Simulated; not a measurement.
# Calculated records

```xyz
1
Lattice="-1.604 1.604 1.604 1.604 -1.604 1.604 1.604 1.604 -1.604" Properties=species:S:1:pos:R:3 pbc="T T T" subject="Ti (Im-3m, 1 atom in the cell): phonons and vibrational spectra" method="DFT PBEsol, scalar-relativistic, plane waves, PAW" program="unnamed code" settings_of_one_run="cutoff 420 eV, 20×20×20 k-mesh, 4×4×4 q-mesh, Methfessel-Paxton occupations, smearing width 0.2 eV" cost="1 run, 1.9 min in all on 4 threads of Arm Neoverse V2, shared host (the runs of this entry)" notes="This is not the structure that Ti takes at ambient pressure and room temperature (hexagonal, No. 194); it is a model or a phase of other conditions. The program’s warnings: vibrations at or below zero. With no gap, or one that is small against the smearing, the frequencies hang on the k mesh and the smearing, most of all near Kohn anomalies. These are harmonic frequencies at zero temperature: anharmonic shifts, linewidths and thermal expansion are left out." space_group_within_0p01_a="Im-3m" volume_per_atom="16.5 Å³" electronic_character="no gap on this mesh" lowest_mode_on_the_q_mesh_acoustic_modes_at_gamma_apart="-164 cm⁻¹" highest_frequency_on_the_path_or_at_a_solved_wavevector="224 cm⁻¹" imaginary_modes_on_the_4x4x4_q_mesh="yes"
Ti    0.000    0.000    0.000
```

[Logs are printed without paths, hosts, clocks, repeated set-up lines and the standing remarks that a program may print on its own settings, such as how far it seeks lower states.]

[Hosts, paths, dates, database ids (printed as entryN), source tags and the programs' standing remarks are cut or masked in the printed files.]
